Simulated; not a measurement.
# CrO2: parallel and opposed starts, part 2 of 2

Wanted: the moments of CrO2 and the energy of each order that was tried.

Plane-wave spin-polarised DFT; first run at PBEsol with U = 2.8 eV on Cr d; each input names its own settings.

So far, largest site moment (μB): step 2 (order 1, typed as ferro ++) 2.01; step 3 (run 2 (antiferro q=(0,0,1/2) +−+−)) 1.85; step 4 (run 3 (antiferro +−)) 1.79.

## (5) Run 4 (antiferro q=(1/2,1/2,1/2) +−+−)

Level of this step: PBEsol with U = 2.8 eV on Cr d; plane-wave spin-polarised DFT, collinear, default PAW files, self-consistent single point.

The shells start from the occupation matrices of the lowest run so far, in the hope that the orders share one orbital state.

The cell is doubled to 12 atoms to hold this order.

input.yaml

```yaml
crystal:
  lattice:
    - [8.8961020132, 0.0, 0.0]
    - [4.4480510066, 4.5292350067, 0.0]
    - [4.4480510066, 0.0, 2.985964]
  atoms:
    - { symbol: Cr, position: [0.75, 0.5, 0.5], spin: 3.0 }
    - { symbol: Cr, position: [0.25, 0.5, 0.5], spin: -3.0 }
    - { symbol: Cr, position: [0.0, 0.0, 0.0], spin: 3.0 }
    - { symbol: Cr, position: [0.5, 0.0, 0.0], spin: -3.0 }
    - { symbol: O, position: [0.051576, 0.189817, 0.5] }
    - { symbol: O, position: [0.551576, 0.189817, 0.5] }
    - { symbol: O, position: [0.448424, 0.810183, 0.5] }
    - { symbol: O, position: [0.948424, 0.810183, 0.5] }
    - { symbol: O, position: [0.008607, 0.689817, 0.0] }
    - { symbol: O, position: [0.508607, 0.689817, 0.0] }
    - { symbol: O, position: [0.991393, 0.310183, 0.0] }
    - { symbol: O, position: [0.491393, 0.310183, 0.0] }
magnetization:
  spin_polarized: true
kpoints:
  mp_grid: { grid: [5, 5, 10] }
hamiltonian:
  xc: pbesol
  hubbard:
    occupation_matrices:
      a0_more:
        matrix:
          - [0.81, 0.0, 0.0, -0.015, -0.2508]
          - [0.0, 0.6168, -0.2323, 0.0, 0.0]
          - [0.0, -0.2323, 0.6548, 0.0, 0.0]
          - [-0.015, 0.0, 0.0, 0.6904, -0.0141]
          - [-0.2508, 0.0, 0.0, -0.0141, 0.601]
      a0_less:
        matrix:
          - [0.1457, 0.0, 0.0, 0.005, 0.092]
          - [0.0, 0.2068, 0.0806, 0.0, 0.0]
          - [0.0, 0.0806, 0.1968, 0.0, 0.0]
          - [0.005, 0.0, 0.0, 0.1341, 0.0064]
          - [0.092, 0.0, 0.0, 0.0064, 0.2268]
      a1_more:
        matrix:
          - [0.81, 0.0, 0.0, -0.015, 0.2508]
          - [0.0, 0.6168, 0.2323, 0.0, 0.0]
          - [0.0, 0.2323, 0.6548, 0.0, 0.0]
          - [-0.015, 0.0, 0.0, 0.6904, 0.0141]
          - [0.2508, 0.0, 0.0, 0.0141, 0.601]
      a1_less:
        matrix:
          - [0.1457, 0.0, 0.0, 0.005, -0.092]
          - [0.0, 0.2068, -0.0806, 0.0, 0.0]
          - [0.0, -0.0806, 0.1968, 0.0, 0.0]
          - [0.005, 0.0, 0.0, 0.1341, -0.0064]
          - [-0.092, 0.0, 0.0, -0.0064, 0.2268]
    sites:
      - { site: 0, l: d, u_eff: 2.8, starting_ns: [{ spin: up, occupation_matrix: a0_more }, { spin: down, occupation_matrix: a0_less }] }
      - { site: 1, l: d, u_eff: 2.8, starting_ns: [{ spin: up, occupation_matrix: a0_less }, { spin: down, occupation_matrix: a0_more }] }
      - { site: 2, l: d, u_eff: 2.8, starting_ns: [{ spin: up, occupation_matrix: a1_more }, { spin: down, occupation_matrix: a1_less }] }
      - { site: 3, l: d, u_eff: 2.8, starting_ns: [{ spin: up, occupation_matrix: a1_less }, { spin: down, occupation_matrix: a1_more }] }
    projectors: ortho-atomic
scf:
  occupations: { method: fermi_dirac, width: 0.02 }
  lower_state_search: "off"
checkpoint:
  write: ground.run
  compress: false
  write_wavefunctions: false
  write_every: 100000
```

Run with:

```console
$ dft run input.yaml --threads 4 --pin off --max-ram 8192MiB --backend cpu --events-out ev --progress --plain --runs-dir out
```

Numbers of over 12 decimals in the logs are rounded to 6 here.

Output:

```text
[...]
Crystal: 12 atoms, lattice volume = 120.312 Å³
Basis set: ecut = 420 eV, 2349 PW (Γ)
Bands: 70, of which v1, the nominal top of the filled ones, is band 52 counted from 1 (51 counted from 0)
Symmetry: 4 space group operations
[...]
k-points: 54 of 250 (time reversal used)
[...]
Starting moments: Σ|m| = 12 μB on 4 of 12 sites
[...]
Free energy (F): -17876.082815 eV
[...]
Internal energy: -17876.081654 eV  (E = F + TS)
E sigma→0 (E₀):  -17876.082235 eV
Entropy (-TS):   -0.001160 eV (-0.097 meV/atom)
Fermi energy:    9.093455 eV
[...]
--- Specified on-site occupations, and those of the state reported ---
  electrons in the specified blocks: 17.1328 specified, 17.0478 found
[...]
Occupation matrices written to <dir>
[key lines of the parts left out:]
SCF converged after 15 iterations
Magnetization: 0.0000 μB (52.0000 up, 52.0000 down)
```

Run time: 20 s. Hardware: 4 threads of Arm Neoverse V1, shared host; peak memory 0.97 GiB; 80 s of CPU time.

The run ends antiferromagnetic, with moments up to 1.85 μB, 68.7 meV an atom above the first run in free energy.

## (6) Start 5: antiferro q=(1/2,1/2,0) +−+−

The shells start from the occupation matrices of the lowest run so far, in the hope that the orders share one orbital state.

The cell is doubled to 12 atoms to hold this order.

This run holds the same structure in another cell (c 5.357 → 2.986 Å, α 54.4 → 90.0°, β 33.9 → 90.0°).

Changes to input.yaml since step 5:

```diff
@@ -4,12 +4,12 @@
     - [4.4480510066, 4.5292350067, 0.0]
-    - [4.4480510066, 0.0, 2.985964]
+    - [0.0, 0.0, 2.985964]
   atoms:
-    - { symbol: Cr, position: [0.75, 0.5, 0.5], spin: 3.0 }
-    - { symbol: Cr, position: [0.25, 0.5, 0.5], spin: -3.0 }
+    - { symbol: Cr, position: [0.0, 0.5, 0.5], spin: 3.0 }
+    - { symbol: Cr, position: [0.5, 0.5, 0.5], spin: -3.0 }
     - { symbol: Cr, position: [0.0, 0.0, 0.0], spin: 3.0 }
     - { symbol: Cr, position: [0.5, 0.0, 0.0], spin: -3.0 }
-    - { symbol: O, position: [0.051576, 0.189817, 0.5] }
-    - { symbol: O, position: [0.551576, 0.189817, 0.5] }
-    - { symbol: O, position: [0.448424, 0.810183, 0.5] }
-    - { symbol: O, position: [0.948424, 0.810183, 0.5] }
+    - { symbol: O, position: [0.301576, 0.189817, 0.5] }
+    - { symbol: O, position: [0.801576, 0.189817, 0.5] }
+    - { symbol: O, position: [0.698424, 0.810183, 0.5] }
+    - { symbol: O, position: [0.198424, 0.810183, 0.5] }
     - { symbol: O, position: [0.008607, 0.689817, 0.0] }
@@ -21,3 +21,3 @@
 kpoints:
-  mp_grid: { grid: [5, 5, 10] }
+  mp_grid: { grid: [3, 6, 8] }
 hamiltonian:
```

Output:

```text
[...]
Crystal: 12 atoms, lattice volume = 120.312 Å³
Basis set: ecut = 420 eV, 2325 PW (Γ)
Bands: 70, of which v1, the nominal top of the filled ones, is band 52 counted from 1 (51 counted from 0)
Symmetry: 4 space group operations
[...]
k-points: 50 of 144
[...]
Starting moments: Σ|m| = 12 μB on 4 of 12 sites
[...]
Free energy (F): -17876.125039 eV
[...]
Internal energy: -17876.117719 eV  (E = F + TS)
E sigma→0 (E₀):  -17876.121379 eV
Entropy (-TS):   -0.007320 eV (-0.610 meV/atom)
Fermi energy:    9.247536 eV
[...]
--- Specified on-site occupations, and those of the state reported ---
  electrons in the specified blocks: 17.1328 specified, 17.1102 found
[...]
Occupation matrices written to <dir>
[key lines of the parts left out:]
SCF converged after 19 iterations
Magnetization: 0.0000 μB (52.0000 up, 52.0000 down)
```

It took 17 s on 4 threads; peak memory 0.99 GiB; 65 s of CPU time.

The run ends antiferromagnetic, with moments up to 1.92 μB, 65.1 meV an atom above the first run in free energy.

## (7) Order 6, typed as antiferro q=(0,1/2,0) +−+−

The shells start from the occupation matrices of the lowest run so far, in the hope that the orders share one orbital state.

This order needs a doubled cell of 12 atoms.

This run holds the same structure in another cell (a 8.896 → 4.448 Å, b 6.348 → 9.058 Å, γ 45.5 → 90.0°).

input.yaml, the sections that differ from step 6:

```yaml
crystal:
  lattice:
    - [4.4480510066, 0.0, 0.0]
    - [0.0, 9.0584700134, 0.0]
    - [0.0, 0.0, 2.985964]
  atoms:
    - { symbol: Cr, position: [0.5, 0.25, 0.5], spin: 3.0 }
    - { symbol: Cr, position: [0.5, 0.75, 0.5], spin: -3.0 }
    - { symbol: Cr, position: [0.0, 0.0, 0.0], spin: 3.0 }
    - { symbol: Cr, position: [0.0, 0.5, 0.0], spin: -3.0 }
    - { symbol: O, position: [0.792969, 0.0949085, 0.5] }
    - { symbol: O, position: [0.792969, 0.5949085, 0.5] }
    - { symbol: O, position: [0.207031, 0.4050915, 0.5] }
    - { symbol: O, position: [0.207031, 0.9050915, 0.5] }
    - { symbol: O, position: [0.707031, 0.3449085, 0.0] }
    - { symbol: O, position: [0.707031, 0.8449085, 0.0] }
    - { symbol: O, position: [0.292969, 0.1550915, 0.0] }
    - { symbol: O, position: [0.292969, 0.6550915, 0.0] }
kpoints:
  mp_grid: { grid: [6, 3, 8] }
# magnetization, hamiltonian, scf, checkpoint: as in step 6
```

Output:

```text
[...]
Crystal: 12 atoms, lattice volume = 120.312 Å³
Basis set: ecut = 420 eV, 2321 PW (Γ)
Bands: 70, of which v1, the nominal top of the filled ones, is band 52 counted from 1 (51 counted from 0)
Symmetry: 4 space group operations
[...]
k-points: 40 of 144 (time reversal used)
[...]
Starting moments: Σ|m| = 12 μB on 4 of 12 sites
[...]
Free energy (F): -17876.399227 eV
[...]
Internal energy: -17876.396089 eV  (E = F + TS)
E sigma→0 (E₀):  -17876.397658 eV
Entropy (-TS):   -0.003138 eV (-0.262 meV/atom)
Fermi energy:    9.113767 eV
[...]
--- Specified on-site occupations, and those of the state reported ---
  electrons in the specified blocks: 17.1328 specified, 17.1345 found
[...]
Occupation matrices written to <dir>
[key lines of the parts left out:]
SCF converged after 16 iterations
Magnetization: 0.0000 μB (52.0000 up, 52.0000 down)
```

Run time: 15 s. Hardware: 4 threads; peak memory 0.8 GiB.

The run ends antiferromagnetic, with moments up to 1.93 μB, 42.3 meV an atom above the first run in free energy.

## (8) Energies of the orders

Lowest of the starts tried; no proof of the ground state. Ranking, by row:

```tsv
typed order	final state	order kept	energy over the lowest (meV an atom)	energy (meV a magnetic atom)	largest moment (μB)	net moment (μB a cell)	atoms
ferro ++	ferromagnetic	yes	0	0	2.01	4	6
antiferro q=(0,1/2,0) +-+-	antiferromagnetic	yes	42.29	126.9	1.929	0	12
antiferro q=(1/2,1/2,0) +-+-	antiferromagnetic	yes	65.14	195.4	1.915	0	12
antiferro q=(1/2,1/2,1/2) +-+-	antiferromagnetic	yes	68.65	206	1.851	0	12
antiferro q=(0,0,1/2) +-+-	antiferromagnetic	yes	70.93	212.8	1.855	0	12
antiferro +-	antiferromagnetic	yes	93.63	280.9	1.793	0	6
```

## (9) Against a Heisenberg model

Couplings from a run on the lowest state (constrained moments), the nearest shells, then any above a tenth of the largest J:

```tsv
pair	distance (Å)	mean J (meV)	range within the shell (meV)
Cr–Cr	2.99	17.6	0
Cr–Cr	3.51	14.2	0
Cr–Cr	4.45	1.60	0
Cr–Cr	4.53	1.22	0
Cr–Cr	5.36	0.911	0
Cr–Cr	5.42	0.822	0
Cr–Cr	5.49	-0.207	0
Cr–Cr	5.97	-0.523	0
```

With E = −Σ J e·e over ordered pairs, summed pair by pair out to 10.92 Å, the orders cost (meV a magnetic atom):

```tsv
typed order	self-consistent	from the couplings
ferro ++	0.0	0.0
antiferro q=(0,1/2,0) +-+-	126.9	117.3
antiferro q=(1/2,1/2,0) +-+-	195.4	136.9
antiferro q=(1/2,1/2,1/2) +-+-	206.0	192.8
antiferro q=(0,0,1/2) +-+-	212.8	195.3
antiferro +-	280.9	224.0
```

## (10) Outcome

| Quantity | Value |
| --- | --- |
| lowest state found | ferromagnetic (typed ferro ++) |
| largest site moment in that state | 2.01 μB |
| net moment a cell in that state | 4 μB |
| next state | antiferromagnetic, 127 meV a magnetic atom higher |

In words: Of the runs that finished, the ferromagnetic state from the start «ferro ++» lies lowest, with moments up to 2.01 μB, 127 meV a magnetic atom below the next, an antiferromagnetic state. The couplings rank the orders as the self-consistent runs do; the largest miss is 58.5 meV, on an order at 195 meV.

Caveats: The k meshes of the cells are not all equivalent, which blurs small differences. Only free energies at a smearing of 0.02 eV are compared; with states at the Fermi level the differences shift at zero width. Only 6 distinct end states were reached, which is no proof of the ground state: further patterns and wavevectors are not in the ranking. The cell is a computed entry of a database, at its computed volume; whether it is the phase that this substance takes at low temperature was not checked, so the results belong to this structure alone.

[Logs and program files are shortened in this print: banners, set-up blocks, solver, clock and traceback lines can be left out without a mark of their own.]

[Logs are printed without paths, hosts, clocks, repeated set-up lines and the standing remarks that a program may print on its own settings, such as how far it seeks lower states.]

[Hosts, paths, dates, database ids (printed as entryN), source tags and the programs' standing remarks are cut or masked in the printed files.]

[Where a cell is said to come from a database of computed structures, the database is the Materials Project.]
